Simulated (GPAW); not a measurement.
The O K edge of atom 2 in IrO3 (Pm-3m), with 2 Ir at 1.90 Å (linear, site symmetry 4/mmm), was computed in 2 ways: excited-electron core hole (neutral cell) and no core hole. Program and functional: GPAW, LDA, without spin-orbit coupling, Gaussian full width 0.9 eV up to 4 eV, rising linearly to 3.5 eV at 25 eV; cells of 4 and 16 atoms (the run without a hole in the smaller).

Each run is counted from its own lowest empty level or Fermi level and scaled to a mean of 1 over its first 20 eV.

| E (eV) | run 1 | run 2 |
| --- | --- | --- |
| -2.0 | 0.00 | 0.00 |
| -1.5 | 0.00 | 0.00 |
| -1.0 | 0.01 | 0.01 |
| -0.5 | 0.42 | 0.23 |
| 0.0 | 2.82 | 0.87 |
| 0.5 | 4.29 | 1.02 |
| 1.0 | 1.77 | 0.87 |
| 1.5 | 0.60 | 0.92 |
| 2.0 | 0.49 | 0.85 |
| 2.5 | 0.57 | 0.96 |
| 3.0 | 0.61 | 0.79 |
| 3.5 | 0.46 | 0.83 |
| 4.0 | 0.50 | 0.75 |
| 4.5 | 0.85 | 0.88 |
| 5.0 | 0.94 | 1.00 |
| 5.5 | 0.96 | 1.08 |
| 6.0 | 0.93 | 1.04 |
| 6.5 | 0.86 | 0.84 |
| 7.0 | 0.84 | 0.57 |
| 7.5 | 0.62 | 0.55 |
| 8.0 | 0.54 | 0.72 |
| 8.5 | 0.59 | 0.75 |
| 9.0 | 0.52 | 0.62 |
| 9.5 | 0.42 | 0.62 |
| 10.0 | 0.49 | 0.87 |
| 10.5 | 0.71 | 1.19 |
| 11.0 | 0.90 | 1.40 |
| 11.5 | 0.99 | 1.53 |
| 12.0 | 1.06 | 1.73 |
| 12.5 | 1.22 | 1.99 |
| 13.0 | 1.49 | 2.16 |
| 13.5 | 1.73 | 2.08 |
| 14.0 | 1.82 | 1.81 |
| 14.5 | 1.76 | 1.50 |
| 15.0 | 1.62 | 1.28 |
| 15.5 | 1.47 | 1.12 |
| 16.0 | 1.29 | 0.97 |
| 16.5 | 1.08 | 0.80 |
| 17.0 | 0.84 | 0.63 |
| 17.5 | 0.63 | 0.50 |
| 18.0 | 0.49 | 0.44 |
| 18.5 | 0.41 | 0.45 |
| 19.0 | 0.40 | 0.49 |
| 19.5 | 0.43 | 0.56 |
| 20.0 | 0.47 | 0.64 |
| 20.5 | 0.51 | 0.70 |
| 21.0 | 0.56 | 0.76 |
| 21.5 | 0.59 | 0.81 |
| 22.0 | 0.63 | 0.86 |
| 22.5 | 0.69 | 0.92 |
| 23.0 | 0.75 | 0.98 |
| 23.5 | 0.82 | 1.02 |
| 24.0 | 0.88 | 1.03 |
| 24.5 | 0.90 | 1.00 |
| 25.0 | 0.88 | 0.92 |
| 25.5 | 0.81 | 0.81 |
| 26.0 | 0.71 | 0.68 |
| 26.5 | 0.60 | 0.55 |
| 27.0 | 0.48 | 0.45 |
| 27.5 | 0.39 | 0.37 |
| 28.0 | 0.31 | 0.32 |
| 28.5 | 0.26 | 0.29 |
| 29.0 | 0.23 | 0.28 |
| 29.5 | 0.22 | 0.29 |
| 30.0 | 0.22 | 0.32 |
| 30.5 | 0.23 | 0.36 |
| 31.0 | 0.26 | 0.42 |
| 31.5 | 0.29 | 0.50 |
| 32.0 | 0.34 | 0.58 |

**Question.** Which run is which?

Run 1: no core hole (area from −2 to 6 eV 7.9, main maxima 0.4 eV (4.42), 2.8 eV (0.64), 5.7 eV (0.98) and 14.0 eV (1.82)). Run 2: excited-electron core hole (neutral cell) (area from −2 to 6 eV 5.8, main maxima 0.3 eV (1.05), 5.6 eV (1.08), 13.1 eV (2.16) and 23.9 eV (1.03)). With each curve scaled to its own mean, the area from −2 to 6 eV with the hole is 5.8 against 7.9, and the centre of weight from −1 to 20 eV moves by +1.1 eV (first and strongest maxima below 20 eV: 0.4 eV (4.42), 5.7 eV (0.98) and 14.0 eV (1.82) without the hole, 0.3 eV (1.05), 5.6 eV (1.08) and 13.1 eV (2.16) with it): the near-edge weight falls against the higher-lying part.

What the underlying runs cost (GPAW, LDA, IrO3, cutoff 500 eV), all on 4 MPI ranks of Intel Xeon Platinum 8559C (Emerald Rapids), shared host:

| run | atoms | k-mesh | spectrum's k-mesh | empty bands | core hole | wall time |
| --- | --- | --- | --- | --- | --- | --- |
| SCF | 4 | 7×7×7 | – | – | – | 7.8 s |
| core-level spectrum | 4 | 9×9×9 | 7×7×7 | 41 | – | 51 s |
| core-level spectrum | 16 | 4×4×4 | 5×5×5 | 152 | XCH | 5.8 min |

[Hosts, paths, dates, database ids (printed as entryN), source tags and the programs' standing remarks are cut or masked in the printed files.]

[Lists of maxima count a maximum above −3 eV only where it reaches 4 % of the highest in the window and stands out from its surroundings by 2 % of it (1.5 % where it reaches 55 %); shoulders and weaker maxima are passed over, and of the rest the first, up to two pre-edge ones and the few strongest are named.]
